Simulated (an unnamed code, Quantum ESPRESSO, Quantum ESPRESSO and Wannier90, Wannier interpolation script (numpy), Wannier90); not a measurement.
**Berry curvature and Hall response of VRu**

Wanted: a Wannier model of VRu with spin–orbit coupling, checked against the run, and its Hall response.

Method: PBE, plane waves, spinors with spin–orbit coupling; Wannier interpolation, in Quantum ESPRESSO and Wannier90.

## (1) Set-up

The structure is tetragonal, space group P4/mmm (No. 123). The conventional cell has a = 2.944 Å, b = 2.944 Å, c = 3.126 Å, α = 90.00°, β = 90.00°, γ = 90.00°. V has 8 Ru at 2.60 Å nearest. Ru has 8 V at 2.60 Å nearest. Farther neighbours are not listed.

The cell is taken from the Crystallography Open Database. 

## (2) Self-consistent run

Without spin–orbit coupling the anomalous Hall conductivity of a collinear magnet vanishes, so the run uses two-component states. It also sets the energy scale for the windows of the Wannier step. With the coupling on, the direction of the moments lowers the symmetry and decides which components may be finite.

Starting order: parallel moments, majority spin along (0.00, 0.00, 1.00).

Input file scf.in:

```
&control
  calculation = 'scf', prefix = 'w', outdir = './tmp', pseudo_dir = './pseudo'
/
&system
  ibrav = 0, nat = 2, ntyp = 2
  ecutwfc = 57
  occupations = 'smearing', smearing = 'fd', degauss = 0.003675
  nbnd = 55
  noncolin = .true., lspinorb = .true.
  starting_magnetization(1) = 0.173, angle1(1) = 0.0000, angle2(1) = 0.0000
  starting_magnetization(2) = 0.141, angle1(2) = 0.0000, angle2(2) = 0.0000
/
&electrons
  conv_thr = 1e-09, mixing_beta = 0.4, mixing_mode = 'TF', electron_maxstep = 100
/
CELL_PARAMETERS angstrom
 2.94400000 0.00000000 0.00000000
 0.00000000 2.94400000 0.00000000
 0.00000000 0.00000000 3.12600000
ATOMIC_SPECIES
 V 1.0 V.upf
 Ru 1.0 Ru.upf
ATOMIC_POSITIONS crystal
 V 0.50000000 0.50000000 0.50000000
 Ru 0.00000000 0.00000000 0.00000000
K_POINTS automatic
 7 7 7 0 0 0
```

The run is started by

```
> OMP_NUM_THREADS=1 mpirun -n 2 pw.x -nk 2 -in scf.in > scf.out
```

The program printed:

```text
[excerpt: banner, timings and solver notes left out]
Program PWSCF v.7.5 starts
     bravais-lattice index     =            0
     lattice parameter (alat)  =       5.5634  a.u.
     unit-cell volume          =     182.8358 (a.u.)^3
     number of atoms/cell      =            2
     number of atomic types    =            2
     number of electrons       =        29.00
     number of Kohn-Sham states=           55
     kinetic-energy cutoff     =      57.0000  Ry
     charge density cutoff     =     228.0000  Ry
     scf convergence threshold =      1.0E-09
     mixing beta               =       0.4000
     number of iterations used =            8  TF        mixing
     Exchange-correlation= PBE
                           (   1   4   3   4   0   0   0)
     Noncollinear calculation with spin-orbit
     celldm(1)=   5.563354  celldm(2)=   0.000000  celldm(3)=   0.000000
     celldm(4)=   0.000000  celldm(5)=   0.000000  celldm(6)=   0.000000
     crystal axes: (cart. coord. in units of alat)
               a(1) = (   1.000000   0.000000   0.000000 )
               a(2) = (   0.000000   1.000000   0.000000 )
               a(3) = (   0.000000   0.000000   1.061821 )
     reciprocal axes: (cart. coord. in units 2 pi/alat)
               b(1) = (  1.000000  0.000000  0.000000 )
               b(2) = (  0.000000  1.000000  0.000000 )
               b(3) = (  0.000000  0.000000  0.941779 )
     PseudoPot. # 1 for V  read from file:
     ./pseudo/V.upf
     Pseudo is Norm-conserving + core correction, Zval = 13.0
     Generated using ONCVPSP code by D. R. Hamann
     PseudoPot. # 2 for Ru read from file:
     ./pseudo/Ru.upf
     Pseudo is Norm-conserving + core correction, Zval = 16.0
     Generated using ONCVPSP code by D. R. Hamann
     atomic species   valence    mass     pseudopotential
     V                13.00     1.00000     V ( 1.00)
     Ru               16.00     1.00000     Ru( 1.00)
     16 Sym. Ops., with inversion, found
   Cartesian axes
     site n.     atom                  positions (alat units)
         1        V      tau(   1) = (   0.5000000   0.5000000   0.5309103  )
         2        Ru     tau(   2) = (   0.0000000   0.0000000   0.0000000  )
     number of k points=    40  Fermi-Dirac smearing, width (Ry)=  0.0037
                       cart. coord. in units 2pi/alat
        k(    1) = (   0.0000000   0.0000000   0.0000000), wk =   0.0029155
        k(    2) = (   0.0000000   0.0000000   0.1345398), wk =   0.0058309
[... cut ...]
    19.8872  19.9793  20.2897  20.4285  21.3684  21.5751  21.7306  21.8642
    21.9393  22.1504  22.5469  22.8342  24.4286  24.6456  25.3453  25.5228
    30.5475  30.6926  31.9675  32.0846  34.0786  34.1555  34.8159  34.8711
    36.6821  36.8189  37.9397  37.9889  44.2167  44.2628  44.3149
          k = 0.4286 0.4286 0.2691 (  1337 PWs)   bands (ev):
   -52.2996 -52.2784 -44.2964 -43.9124 -24.7243 -24.7150 -21.3877 -21.3673
   -21.3383 -21.3315 -18.6862 -18.5461 -17.9814 -17.7693 -17.6341 -17.5965
    15.9307  15.9452  16.6660  16.7212  16.7425  16.8042  17.0742  17.2131
    19.1037  19.2255  19.2961  19.4304  21.2806  21.4329  21.4893  21.5622
    22.0411  22.2833  22.3779  22.6805  26.3385  26.5248  27.5098  27.6646
    30.4801  30.6146  31.8173  31.9623  32.1226  32.1983  33.8696  33.9471
    34.2984  34.3948  36.1647  36.2305  44.8204  44.8961  45.2169
          k = 0.4286 0.4286 0.4036 (  1337 PWs)   bands (ev):
   -52.2968 -52.2756 -44.2933 -43.9093 -24.7301 -24.7208 -21.3677 -21.3621
   -21.3577 -21.3422 -18.7118 -18.5738 -17.9938 -17.7967 -17.6670 -17.6083
    16.4184  16.4267  16.6578  16.6690  16.7546  16.7714  18.2493  18.4447
    18.5873  18.6391  18.7858  18.8945  20.9797  21.0403  21.4196  21.4772
    22.1149  22.3592  22.3883  22.6634  28.0811  28.2486  29.6869  29.7529
    29.8721  29.9336  30.9526  31.0897  32.0603  32.1386  32.1854  32.2755
    32.6244  32.7137  34.1964  34.2736  47.2625  47.3222  47.6674
     the Fermi energy is    20.7940 ev
!    total energy              =    -349.73194130 Ry
     estimated scf accuracy    <          9.8E-10 Ry
     smearing contrib. (-TS)   =      -0.00169083 Ry
     internal energy E=F+TS    =    -349.73025047 Ry
     The total energy is F=E-TS. E is the sum of the following terms:
     one-electron contribution =     -78.92124673 Ry
     hartree contribution      =      57.42737117 Ry
     xc contribution           =     -57.01838014 Ry
     ewald contribution        =    -271.21799477 Ry
     total magnetization       =     0.00    -0.00     0.36 Bohr mag/cell
     absolute magnetization    =     0.44 Bohr mag/cell
     convergence has been achieved in  16 iterations
     XML data file, charge density, pseudopotentials, collected wavefunctions
     Called by init_run:
     Called by electrons:
     Called by c_bands:
     Called by *egterg:
     Called by h_psi:
                                        0.00s GPU  (    1094 calls)
     General routines
     Parallel routines
=------------------------------------------------------------------------------=
   JOB DONE.
=------------------------------------------------------------------------------=
=------------------------------------------------------------------------------=
   JOB DONE.
=------------------------------------------------------------------------------=
```

Elapsed: 74 s, on 2 MPI ranks of Arm Neoverse V1, shared host; 2.5 min of CPU time.

Numbers from this step:

| Item | Value |
| --- | --- |
| Fermi energy | 20.79 eV |
| magnetization | 0, 0, 0.36 μB |
| absolute magnetization | 0.44 μB |

Spin moment in the sphere by atom:

```csv
atom,x (μB),y (μB),z (μB),size
V1,0.000,0.000,0.350,0.350
Ru2,0.000,0.000,-0.028,0.028
```

The largest moment ends at 0.35 μB, far under the largest typed one.

## (3) Reference path

A path that lies mostly off the mesh serves as the test of the interpolation.

Input file bands.in:

```
&control
  calculation = 'bands', prefix = 'w', outdir = './tmp', pseudo_dir = './pseudo', verbosity = 'low'
/
&system
  ibrav = 0, nat = 2, ntyp = 2
  ecutwfc = 57
  occupations = 'smearing', smearing = 'fd', degauss = 0.003675
  nbnd = 55
  noncolin = .true., lspinorb = .true.
  starting_magnetization(1) = 0.173, angle1(1) = 0.0000, angle2(1) = 0.0000
  starting_magnetization(2) = 0.141, angle1(2) = 0.0000, angle2(2) = 0.0000
/
&electrons
  conv_thr = 1e-09, mixing_beta = 0.4, mixing_mode = 'TF', electron_maxstep = 100, diago_full_acc = .true.
/
CELL_PARAMETERS angstrom
 2.94400000 0.00000000 0.00000000
 0.00000000 2.94400000 0.00000000
 0.00000000 0.00000000 3.12600000
ATOMIC_SPECIES
 V 1.0 V.upf
 Ru 1.0 Ru.upf
ATOMIC_POSITIONS crystal
 V 0.50000000 0.50000000 0.50000000
 Ru 0.00000000 0.00000000 0.00000000
K_POINTS crystal_b
6
 0.00000000 0.00000000 0.00000000 10
 0.00000000 0.50000000 0.00000000 10
 0.50000000 0.50000000 0.00000000 10
 0.00000000 0.00000000 0.00000000 10
 0.00000000 0.00000000 0.50000000 10
 0.00000000 0.50000000 0.50000000 10
```

The run is started by

```
> OMP_NUM_THREADS=1 mpirun -n 2 pw.x -nk 2 -in bands.in > bands.out
```

The program printed:

```text
[excerpt: banner, timings and solver notes left out]
[banner, memory and clock lines left out]
     bravais-lattice index     =            0
     lattice parameter (alat)  =       5.5634  a.u.
     unit-cell volume          =     182.8358 (a.u.)^3
     number of atoms/cell      =            2
     number of atomic types    =            2
     number of electrons       =        29.00
     number of Kohn-Sham states=           55
     kinetic-energy cutoff     =      57.0000  Ry
     charge density cutoff     =     228.0000  Ry
     Exchange-correlation= PBE
[...]
The potential is recalculated from file :
     ./tmp/w.save/charge-density
     Starting wfcs are   40 randomized atomic wfcs +   15 random wfcs
     Band Structure Calculation
MPI_ABORT was invoked on rank 1 in communicator MPI_COMM_WORLD
  Errorcode: 200
NOTE: invoking MPI_ABORT causes Open MPI to kill all MPI processes.
You may or may not see output from other processes, depending on
exactly when Open MPI kills them.
"abort". This may have caused other processes in the application to be
terminated by signals sent by prterun (as reported here).
"abort". This may have caused other processes in the application to be
terminated by signals sent by prterun (as reported here).
```

Wall time 29 s (2 MPI ranks).

The run ended with an error.

## (4) States on the Wannier mesh

This interface needs every point of a uniform mesh, without symmetry, and many empty states for the outer window.

Input file nscf.in:

```
&control
  calculation = 'nscf', prefix = 'w', outdir = './tmp', pseudo_dir = './pseudo', verbosity = 'low'
/
&system
  ibrav = 0, nat = 2, ntyp = 2
  ecutwfc = 57
  occupations = 'smearing', smearing = 'fd', degauss = 0.003675
  nbnd = 90
  noncolin = .true., lspinorb = .true.
  starting_magnetization(1) = 0.173, angle1(1) = 0.0000, angle2(1) = 0.0000
  starting_magnetization(2) = 0.141, angle1(2) = 0.0000, angle2(2) = 0.0000
  nosym = .true., noinv = .true.
/
&electrons
  conv_thr = 1e-09, mixing_beta = 0.4, mixing_mode = 'TF', electron_maxstep = 100, diago_full_acc = .true.
/
CELL_PARAMETERS angstrom
 2.94400000 0.00000000 0.00000000
 0.00000000 2.94400000 0.00000000
 0.00000000 0.00000000 3.12600000
ATOMIC_SPECIES
 V 1.0 V.upf
 Ru 1.0 Ru.upf
ATOMIC_POSITIONS crystal
 V 0.50000000 0.50000000 0.50000000
 Ru 0.00000000 0.00000000 0.00000000
K_POINTS crystal
125
 0.0000000000 0.0000000000 0.0000000000 0.00800000
 0.0000000000 0.0000000000 0.2000000000 0.00800000
 0.0000000000 0.0000000000 0.4000000000 0.00800000
 ... (the rest of the uniform mesh)
```

The run is started by

```
> OMP_NUM_THREADS=1 mpirun -n 2 pw.x -nk 2 -in nscf.in > nscf.out
```

The program printed:

```text
[excerpt: banner, timings and solver notes left out]
[banner, memory and clock lines left out]
     bravais-lattice index     =            0
     lattice parameter (alat)  =       5.5634  a.u.
     unit-cell volume          =     182.8358 (a.u.)^3
     number of atoms/cell      =            2
     number of atomic types    =            2
     number of electrons       =        29.00
     number of Kohn-Sham states=           90
     kinetic-energy cutoff     =      57.0000  Ry
     charge density cutoff     =     228.0000  Ry
[...]
new r_m :   0.3647 (alat units)  2.0292 (a.u.) for type    2
     The potential is recalculated from file :
     ./tmp/w.save/charge-density
     Starting wfcs are   40 randomized atomic wfcs +   50 random wfcs
     Band Structure Calculation
     End of band structure calculation
     Number of k-points >= 100: set verbosity='high' to print the bands.
     the Fermi energy is    20.8104 ev
     (compare with:    20.7940 eV, computed in scf)
     XML data file, pseudopotentials, collected wavefunctions
                                        0.00s GPU  (    2286 calls)
                                        0.00s GPU  (    2286 calls)
```

Elapsed: 3.7 min, on 2 MPI ranks.

## (5) Overlaps, projections and spin matrices

Overlaps between neighbouring points give spreads and the position operator; the spin matrices serve the spin current.

Input file pw2wan.in:

```
&inputpp
  outdir = './tmp', prefix = 'w', seedname = 'w'
  write_mmn = .true., write_amn = .true., write_spn = .true., spn_formatted = .true.
/
```

The run is started by

```
> OMP_NUM_THREADS=1 mpirun -n 2 pw2wannier90.x -in pw2wan.in > pw2wannier90.out
```

The program printed:

```text
[excerpt: banner, timings and solver notes left out]
[banner, memory and clock lines left out]
     Reading nscf_save data
     ./tmp/w.save/
     IMPORTANT: XC functional enforced from input :
     Exchange-correlation= PBE
                           (   1   4   3   4   0   0   0)
     Any further DFT definition will be discarded
     Please, verify this is what you really want
     Check: negative core charge=   -0.000009
     Reading collected, re-writing distributed wavefunctions
      Spin CASE ( non-collinear )
  Wannier mode is: standalone
  -----------------
[...]
0.500000    0.500000    0.530910  0  1  1    1.000000
[... cut ...]
  *** Compute  A projections
  Number of local k points =      125
  AMN calculated
  ---------------
  *** Compute  M
  ---------------
  Number of local k points =      125
  MMN calculated
  ------------------
  *** Compute  Spin
  ------------------
  Number of local k points =      125
  SPIN calculated
  *** Orbital terms are not computed
  *** SHC terms are not computed
  ----------------
  *** Write bands
  ----------------
  *** Plot info is not printed
  *** Parity info is not printed
  ------------
  *** Stop pp
  ------------
     Internal routines:
     Internal routines:
```

The job ended after 48 s (2 MPI ranks; 95 s of CPU time).

## (6) Wannier90

The subspace is chosen for smoothness across the zone with the frozen states kept; with no localisation steps the functions are the projections of the trial orbitals on that subspace.

Input file w.win:

```
num_wann = 36
num_bands = 74
exclude_bands = 1-16
dis_win_max = 67.71
dis_froz_max = 23.79
dis_num_iter = 40
dis_conv_tol = 1e-7
dis_mix_ratio = 0.8
num_iter = 0
conv_tol = 1e-6
conv_window = 4
num_print_cycles = 50
guiding_centres = true
spinors = true
spn_formatted = true
write_u_matrices = true
begin projections
f=0.500000,0.500000,0.500000:s;p;d
f=0.000000,0.000000,0.000000:s;p;d
end projections
begin unit_cell_cart
ang
 2.94400000 0.00000000 0.00000000
 0.00000000 2.94400000 0.00000000
 0.00000000 0.00000000 3.12600000
end unit_cell_cart
begin atoms_frac
V 0.50000000 0.50000000 0.50000000
Ru 0.00000000 0.00000000 0.00000000
end atoms_frac
mp_grid = 5 5 5
begin kpoints
 0.0000000000 0.0000000000 0.0000000000
 0.0000000000 0.0000000000 0.2000000000
 0.0000000000 0.0000000000 0.4000000000
 ... (the rest of the uniform mesh)
end kpoints
```

The run is started by

```
> OMP_NUM_THREADS=1 mpirun -n 2 wannier90.x w > wannier90.out
```

The program printed:

```text
[excerpt: banners, tables of k-points and intermediate centres left out]
                                    SYSTEM
                                    ------
                              Lattice Vectors (Ang)
                    a_1     2.944000   0.000000   0.000000
                    a_2     0.000000   2.944000   0.000000
                    a_3     0.000000   0.000000   3.126000
                   Unit Cell Volume:      27.09347  (Ang^3)
                        Reciprocal-Space Vectors (Ang^-1)
                    b_1     2.134234   0.000000   0.000000
                    b_2     0.000000   2.134234   0.000000
                    b_3     0.000000   0.000000   2.009976
 *----------------------------------------------------------------------------*
 |   Site       Fractional Coordinate          Cartesian Coordinate (Ang)     |
 +----------------------------------------------------------------------------+
 | v    1   0.50000   0.50000   0.50000   |    1.47200   1.47200   1.56300    |
 | ru   1   0.00000   0.00000   0.00000   |    0.00000   0.00000   0.00000    |
 *----------------------------------------------------------------------------*
                                ------------
                                K-POINT GRID
[... cut ...]
  WF centre and spread   18  (  1.472000,  1.472000,  1.563000 )     0.66610210
  WF centre and spread   19  ( -0.000000,  0.000000, -0.000000 )     1.98573537
  WF centre and spread   20  (  0.000000, -0.000000,  0.000000 )     1.99002912
  WF centre and spread   21  (  0.000000,  0.000000,  0.000000 )     2.02973671
  WF centre and spread   22  ( -0.000000,  0.000000,  0.000000 )     2.03097702
  WF centre and spread   23  ( -0.000000, -0.000000, -0.000000 )     1.94147988
  WF centre and spread   24  (  0.000000, -0.000000, -0.000000 )     1.94681167
  WF centre and spread   25  ( -0.000000, -0.000000, -0.000000 )     1.94147988
  WF centre and spread   26  ( -0.000000, -0.000000,  0.000000 )     1.94681167
  WF centre and spread   27  (  0.000000,  0.000000, -0.000000 )     0.84493076
  WF centre and spread   28  ( -0.000000,  0.000000, -0.000000 )     0.84508374
  WF centre and spread   29  (  0.000000, -0.000000,  0.000000 )     0.79167018
  WF centre and spread   30  (  0.000000,  0.000000,  0.000000 )     0.78924508
  WF centre and spread   31  (  0.000000,  0.000000,  0.000000 )     0.79167018
  WF centre and spread   32  (  0.000000,  0.000000,  0.000000 )     0.78924508
  WF centre and spread   33  ( -0.000000, -0.000000, -0.000000 )     0.82866801
  WF centre and spread   34  ( -0.000000,  0.000000,  0.000000 )     0.82768132
  WF centre and spread   35  (  0.000000, -0.000000, -0.000000 )     0.79375864
  WF centre and spread   36  (  0.000000, -0.000000,  0.000000 )     0.79212858
  Sum of centres and spreads ( 26.496000, 26.496000, 28.134000 )    45.47430424
         Spreads (Ang^2)       Omega I      =    26.224372179
        ================       Omega D      =     0.000038037
                               Omega OD     =    19.249894024
    Final Spread (Ang^2)       Omega Total  =    45.474304240
 Writing checkpoint file w.chk... done
 *---------------------------------------------------------------------------*
 |                               PLOTTING                                    |
 *---------------------------------------------------------------------------*
 *===========================================================================*
 *===========================================================================*
 All done: wannier90 exiting
```

Hardware: 2 MPI ranks.

Wannier90's subspace iteration was stopped at its cap, which is common practice; the check of the interpolation is the first test of the model.

Read from the output:

* gauge-invariant spread: 26.22 Å²
* diagonal spread: 3.80e-5 Å²
* off-diagonal spread: 19.25 Å²
* total spread: 45.47 Å²

[end of part 1 of 2]

[Logs and program files are shortened in this print: banners, set-up blocks, solver, clock and traceback lines can be left out without a mark of their own.]

[Logs are printed without paths, hosts, clocks, repeated set-up lines and the standing remarks that a program may print on its own settings, such as how far it seeks lower states.]

[Hosts, paths, dates, database ids (printed as entryN), source tags and the programs' standing remarks are cut or masked in the printed files.]

[Where a cell is said to come from a database of computed structures, the database is the Materials Project.]

[Lattice constants of own cells that a recipe calls measured were typed without a cited source.]
